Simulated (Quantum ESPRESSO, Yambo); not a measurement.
# AlAs (F-43m): G0W0 with Yambo, start to end, part 2 of 3

Wanted: ground state, empty states, screening and self-energy for AlAs (F-43m).

Quantum ESPRESSO 7.5 and Yambo 5.3.0; PBE and many-body steps on it, plane waves. Known limits of the many-body steps: not at the basis limit; coarse k mesh.

So far. Step 2 (Ground state): The gap is indirect, with the least direct gap 0.62 eV higher. Step 3 (Bands along the symmetry lines): The gap is 1.339 eV, as in the run before at this level.

### Step 4. Empty states on the mesh, 4×4×4 mesh, 462 bands

Level of this step: DFT, PBE with spin-orbit coupling, plane waves, norm-conserving pseudopotentials (Quantum ESPRESSO).

The sums over transitions need many empty states on a uniform mesh; this step solves for them.

pw.in

```
&control
  calculation = 'nscf'
  prefix = 'x'
  outdir = 'o'
  pseudo_dir = 'pseudo'
/
&system
  ibrav = 0
  nat = 2
  ntyp = 2
  ecutwfc = 100.0
  nbnd = 462
  force_symmorphic = .true.
  noncolin = .true.
  lspinorb = .true.
/
&electrons
  conv_thr = 1e-9
  electron_maxstep = 80
  diago_full_acc = .true.
  diago_thr_init = 5e-6
/
ATOMIC_SPECIES
  Al 26.982 Al.upf
  As 74.922 As.upf
CELL_PARAMETERS angstrom
  0.0000000000 2.8304000000 2.8304000000
  2.8304000000 0.0000000000 2.8304000000
  2.8304000000 2.8304000000 -0.0000000000
ATOMIC_POSITIONS crystal
  Al 0.0000000000 0.0000000000 0.0000000000
  As 0.2500000000 0.2500000000 0.2500000000
K_POINTS automatic
  4 4 4 0 0 0
```

Run with:

```
$ OMP_NUM_THREADS=1 mpirun -n 4 pw.x -nk 4 -in pw.in > pw.out
```

The log of the run:

```text
[banner, memory and clock lines left out]
Program PWSCF v.7.5 starts

     Atomic positions and unit cell read from directory:
     o/x.save/

     Message from routine setup:
     using ibrav=0 with symmetry is DISCOURAGED, use correct ibrav instead

     G-vector sticks info

     bravais-lattice index     =            0
     lattice parameter (alat)  =       7.5642  a.u.
     unit-cell volume          =     306.0343 (a.u.)^3
     number of atoms/cell      =            2
     number of atomic types    =            2
     number of electrons       =        26.00
     number of Kohn-Sham states=          462
     kinetic-energy cutoff     =     100.0000  Ry
     charge density cutoff     =     400.0000  Ry
     Exchange-correlation= PBE
                           (   1   4   3   4   0   0   0)
     Non magnetic calculation with spin-orbit

     celldm(1)=   7.564177  celldm(2)=   0.000000  celldm(3)=   0.000000
     celldm(4)=   0.000000  celldm(5)=   0.000000  celldm(6)=   0.000000

     crystal axes: (cart. coord. in units of alat)
               a(1) = (   0.000000   0.707107   0.707107 )
               a(2) = (   0.707107   0.000000   0.707107 )
               a(3) = (   0.707107   0.707107  -0.000000 )

     reciprocal axes: (cart. coord. in units 2 pi/alat)
               b(1) = ( -0.707107  0.707107  0.707107 )
               b(2) = (  0.707107 -0.707107  0.707107 )
               b(3) = (  0.707107  0.707107 -0.707107 )
     Pseudo is Norm-conserving + core correction, Zval =  3.0
     Generated using ONCVPSP code by D. R. Hamann
     Using radial grid of 1876 points, 10 beta functions with:
     Pseudo is Norm-conserving + core correction, Zval = 23.0
     Generated using ONCVPSP code by D. R. Hamann
     Using radial grid of 1358 points, 10 beta functions with:
     Al                3.00    26.98200     Al( 1.00)
     As               23.00    74.92200     As( 1.00)

     24 Sym. Ops. (no inversion) found

   Cartesian axes

     site n.     atom                  positions (alat units)
         1        Al     tau(   1) = (   0.0000000   0.0000000   0.0000000  )
         2        As     tau(   2) = (   0.3535534   0.3535534   0.3535534  )

     number of k points=     8
                       cart. coord. in units 2pi/alat
        k(    1) = (   0.0000000   0.0000000   0.0000000), wk =   0.0156250
        k(    2) = (   0.1767767   0.1767767  -0.1767767), wk =   0.1250000
        k(    3) = (  -0.3535534  -0.3535534   0.3535534), wk =   0.0625000
[...]
k(    7) = (  -0.7071068   0.0000000   0.0000000), wk =   0.0468750
        k(    8) = (  -0.7071068   0.3535534   0.0000000), wk =   0.0937500

     Dense  grid:    41151 G-vectors     FFT dimensions: (  50,  50,  50)

     The potential is recalculated from file :
     o/x.save/charge-density

     Starting wfcs are   34 randomized atomic wfcs +  428 random wfcs

     Band Structure Calculation

     End of band structure calculation

          k = 0.0000 0.0000 0.0000 (  5065 PWs)   bands (ev):

  -176.9150-176.9150-123.7114-123.7114-118.6899-118.6899-118.6899-118.6899
   -27.8008 -27.8008 -27.8008 -27.8008 -27.0784 -27.0784 -27.0718 -27.0718
   -27.0718 -27.0718  -4.8659  -4.8659   6.8012   6.8012   7.0998   7.0998
     7.0998   7.0998   9.0548   9.0548  11.2712  11.2712  11.3039  11.3039
[...]
[... 46 further rows ...]
[...]
161.9060 161.9060 161.9133 161.9133 161.9133 161.9133

          k = 0.1768 0.1768-0.1768 (  5168 PWs)   bands (ev):

  -176.9150-176.9150-123.7114-123.7114-118.6900-118.6900-118.6899-118.6899
[...]
[... 46 further rows ...]
[...]
161.8403 161.8403 162.3019 162.3019 162.3037 162.3064

          k =-0.3536-0.3536 0.3536 (  5168 PWs)   bands (ev):

  -176.9150-176.9150-123.7114-123.7114-118.6899-118.6899-118.6899-118.6899
[...]
39.2427  39.2427  39.2687  39.2687  39.4793  39.4793  39.4880  39.4880
     [... 46 further rows ...]
   157.2792 157.2792 157.9529 157.9529 158.8398 158.8398 158.8399 158.8399
   159.3748 159.3748 159.3787 159.3787 160.2794 160.2794

          k = 0.3536 0.0000 0.0000 (  5105 PWs)   bands (ev):

     [... further k-points ...]

     highest occupied, lowest unoccupied level (ev):     7.0998    8.4393

     XML data file, pseudopotentials, collected wavefunctions
```

Wall time 2.9 min (4 MPI ranks of Arm Neoverse V1, shared host); peak memory 1.9 GiB.

This step gave:

```
gap                                                           : 1.339 eV
k of the valence top                                          : 0, 0, 0
k of the conduction bottom                                    : 0, -0.5, -0.5
least direct gap                                              : 1.955 eV
k points computed                                             : 8
lowest point of the top converged band, above the valence top : 153.1796 eV
```

On this mesh the gap is 1.339 eV.

### Step 5. Conversion and set-up

This step: Yambo 5.3.0; conversion and set-up on PBE with spin-orbit coupling, plane waves, norm-conserving pseudopotentials.

The states are converted to the many-body program's format and the q mesh is built.

Run with:

```
$ (cd o/x.save; p2y > p2y.log; mv SAVE ../..); yambo > setup.log
```

The log of the run:

```text
 Yambo, version 5.3.0

 [02] CORE Variables Setup
 =========================

  [02.01] Unit cells
  ==================

  Cell kind             :  FCC
  Atoms in the cell     :  Al  As
  number of Al atoms    :  1
  number of As atoms    :  1

  List of atomic masses
  Mass of Al    :  26.98200
  Mass of As    :  74.92200

  List of atomic coordinates    : [cc]
  Al1       :  0.000000  0.000000  0.000000  order 1
  As1       :  2.674340  2.674340  2.674340  order 2

  Alat factors          :  5.348681  5.348681  5.348681 [a.u.]
  Direct lattice volume :  306.0343 [a.u.]
  Direct lattice vectors:  A[ 1 ]  A[ 2 ]  A[ 3 ]
   A[ 1 ]:  0.000000  1.000000  1.000000  [iru]
   0.000000  5.348681  5.348681  [cc]
   A[ 2 ]:  1.000000  0.000000  1.000000  [iru]
   5.348681  0.000000  5.348681  [cc]
   A[ 3 ]:  1.000000  1.000000 -0.000000  [iru]
   5.348681  5.348681 -0.000000  [cc]

  Recip. lattice volume :  0.810531 [a.u.]
  Recip. lattice vectors:  B[ 1 ]  B[ 2 ]  B[ 3 ]
   B[ 1 ]: -0.500000  0.500000  0.500000  [iku]
  -0.587358  0.587358  0.587358  [cc]
   B[ 2 ]:  0.500000 -0.500000  0.500000  [iku]
   0.587358 -0.587358  0.587358  [cc]
   B[ 3 ]:  0.500000  0.500000 -0.500000  [iku]
   0.587358  0.587358 -0.587358  [cc]

  [02.02] Symmetries
  ==================

  Inversion symmetry    : yes
  Spatial inversion     : no
  Inversion index       :  25
  K-space Time-reversal : yes
  Magnetic symmetries   : no
  Time-reversal derived K-space symmetries:   25   48
  Group table correct   : yes
  Symmetries units      :  [cc]

   [S  1]:   1.0000      0.42730E-17  0.42730E-17  0.42730E-17   1.0000     -0.42730E-17 -0.42730E-17 -0.42730E-17   1.0000
   [S  2]:  -1.0000     -0.42730E-17  0.42730E-17 -0.42730E-17  -1.0000     -0.42730E-17  0.42730E-17  0.42730E-17   1.0000
   [S  3]:  -1.0000      0.42730E-17 -0.42730E-17 -0.42730E-17   1.0000      0.42730E-17  0.42730E-17 -0.42730E-17  -1.0000
[...]
[S  9]:  0.42730E-17   1.0000      0.42730E-17 -0.42730E-17  0.42730E-17   1.0000       1.0000     -0.42730E-17 -0.42730E-17
   [S 10]:  0.42730E-17  -1.0000     -0.42730E-17 -0.42730E-17 -0.42730E-17  -1.0000       1.0000      0.42730E-17  0.42730E-17
     [... 36 further rows ...]
   [S*47]:   1.0000      0.42730E-17 -0.42730E-17  0.42730E-17 -0.42730E-17  -1.0000     -0.42730E-17   1.0000      0.42730E-17
   [S*48]:   1.0000     -0.42730E-17  0.42730E-17  0.42730E-17  0.42730E-17   1.0000     -0.42730E-17  -1.0000     -0.42730E-17

  [02.03] Reciprocal space
  ========================

  nG shells         :   388
  nG charge         :   41151
  nG WFs            :   6151
  nC WFs            :   5190
  G-vecs. in first 38 shells:  [ Number ]
     1    9   15   27   51   59   65   89  113
    137   169   181   229   259   283   307   331   339
    387   411   459   531   537   561   609   645   701
[...]
1139  1211
  ...
[...]
K/Q-points units:
  rlu = crystal or reduced units; cc = cartesian coordinates; iku = interal k-units

  K [1]          [rlu]:  0.000000  0.000000  0.000000
         WF components:   5065
  K [2]          [rlu]: -0.99003E-17  0.39775E-17  0.25000
         WF components:   5168
  K [3]          [rlu]:  0.19801E-16 -0.79550E-17 -0.50000
         WF components:   5168
  K [4]          [rlu]: -0.97223E-17  0.25000      0.25000
         WF components:   5105
  K [5]          [rlu]: -0.11933E-16  0.25000     -0.50000
         WF components:   5179
  [... 2 further k-points ...]
  K [8]          [rlu]:  0.250000 -0.500000 -0.250000
         WF components:   5180

  [02.05] Energies & Occupations
  ==============================

  [X] === General ===
  [X] Electronic Temperature                        :  0.000000  0.000000 [eV K]
  [X] Bosonic    Temperature                        :  0.000000  0.000000 [eV K]
  [X] Finite Temperature mode                       : no
  [X] El. density                                   :  0.57332E+24 [cm-3]
  [X] Fermi Level                                   :  7.099840 [eV]

  [X] === Gaps and Widths ===
  [X] Conduction Band Min                           :  1.339456 [eV]
  [X] Valence Band Max                              :  0.000000 [eV]
  [X] Filled Bands                                  :  26
  [X] Empty Bands                                   :    27   462
  [X] Direct Gap                                    :  1.954973 [eV]
  [X] Direct Gap localized at k                     :  1
  [X] Indirect Gap                                  :  1.339456 [eV]
  [X] Indirect Gap between kpts                     :   1   7
  [X] Last valence band width                       :  2.913118 [eV]
  [X] 1st conduction band width                     :  2.889495 [eV]

  E @ K [1]:  [eV]
  -184.0149 -184.0149 -130.8112 -130.8112 -125.7897 -125.7897 -125.7897 -125.7897
  -34.90069 -34.90069 -34.90069 -34.90069 -34.17819 -34.17819 -34.17165 -34.17165
   -34.172      -34.172      -11.966      -11.966     -0.29859     -0.29859     -0.47375E-10 -0.28313E-10
[...]
occ @ K [1]
[...]
E @ K [2]:  [eV]
[...]
occ @ K [2]
[...]
E @ K [3]:  [eV]
[...]
occ @ K [3]
[...]
E @ K [4]:  [eV]
[...]
occ @ K [4]
[...]
E @ K [5]:  [eV]
[...]
occ @ K [5]
[...]
[... 2 further k-points ...]
  E @ K [8]:  [eV]
[...]
occ @ K [8]
[...]
0.000000  0.000000  0.000000  0.000000  0.000000  0.000000  0.000000  0.000000
   0.000000  0.000000  0.000000  0.000000  0.000000  0.000000  0.000000  0.000000

 [03] Transferred momenta grid and indexing
 ==========================================

 IBZ Q-points                                      :   8
 BZ  Q-points                                      :   64

 K/Q-points units:
 rlu = crystal or reduced units; cc = cartesian coordinates; iku = interal k-units

 Q [1]          [rlu]:  0.000000  0.000000  0.000000
 Q [2]          [rlu]:  0.81056E-17  0.81056E-17  0.25000
 Q [3]          [rlu]: -0.16211E-16 -0.16211E-16 -0.50000
[...]
Q [7]          [rlu]:  0.19445E-16 -0.50000     -0.50000
 Q [8]          [rlu]:  0.250000 -0.500000 -0.250000

  [03.01] X indexes
  =================

   [03.01.01] Sigma indexes
   ========================

 [06] Game Over & Game summary
```

(Part 2 of 3 ends here.)

[Paths, hosts, dates, memory and timing lines, banners, echoed tables and standing remarks are left out of the program output.]

[Logs are printed without paths, hosts, clocks, repeated set-up lines and the standing remarks that a program may print on its own settings, such as how far it seeks lower states.]

[Runs of the session that timed out or met a known fault of the program may be left out.]

[Hosts, paths, dates, database ids (printed as entryN), source tags and the programs' standing remarks are cut or masked in the printed files.]
